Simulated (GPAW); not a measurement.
Planning a run of GPAW 26.7.0 on Bi2S2O (P4/nmm). The input:

```python
import json
import numpy as np
from gpaw.mpi import world
from ase import Atoms
from gpaw import GPAW, PW, FermiDirac

atoms = Atoms(['Bi', 'Bi', 'Bi', 'Bi', 'S', 'S', 'S', 'S', 'O', 'O'],
    cell=[[3.9541013900, 0.0000000000, 0.0000000000],
      [0.0000000000, 3.9541013900, 0.0000000000],
      [0.0000000000, 0.0000000000, 14.0505795800]],
    scaled_positions=[[0.0000000000, 0.5000000000, 0.8664958300],
      [0.5000000000, 0.0000000000, 0.1335041700],
      [0.5000000000, 0.0000000000, 0.5890931400],
      [0.0000000000, 0.5000000000, 0.4109068600],
      [0.5000000000, 0.0000000000, 0.8943134100],
      [0.0000000000, 0.5000000000, 0.1056865900],
      [0.0000000000, 0.5000000000, 0.6874875200],
      [0.5000000000, 0.0000000000, 0.3125124800],
      [0.0000000000, 0.0000000000, 0.5000000000],
      [0.5000000000, 0.5000000000, 0.5000000000]],
    pbc=(True, True, True))
calc = GPAW(mode=PW(600),
    xc='LDA',
    kpts={'size': (6, 6, 2), 'gamma': True},
    occupations=FermiDirac(0.001),
    nbands=-11,
    convergence={'density': 1e-6, 'bands': -3},
    maxiter=100,
    txt='gs.txt')
atoms.calc = calc
res = {'energy': atoms.get_potential_energy()}
kpts = calc.get_ibz_k_points()
res['kpts'] = kpts
res['eigenvalues'] = [calc.get_eigenvalues(kpt=k) for k in range(len(kpts))]
res['n_electrons'] = calc.get_number_of_electrons()
calc.write('gs.gpw')

if world.rank == 0:
    with open('result.json', 'w') as f:
        json.dump(res, f, default=lambda x: x.tolist())
```

```sh
mpirun -n 8 gpaw python run.py
```

Q: Estimate wall time and host memory on 8 MPI ranks of Arm Neoverse V1, shared host.

It took 38 s; on shared hardware allow 19 s to 76 s. Peak host memory was 1.8 GiB.

[Paths, hosts, dates, memory and timing lines, banners, echoed tables and standing remarks are left out of the program output.]

[Logs are printed without paths, hosts, clocks, repeated set-up lines and the standing remarks that a program may print on its own settings, such as how far it seeks lower states.]

[Runs of the session that timed out or met a known fault of the program may be left out.]

[Hosts, paths, dates, database ids (printed as entryN), source tags and the programs' standing remarks are cut or masked in the printed files.]
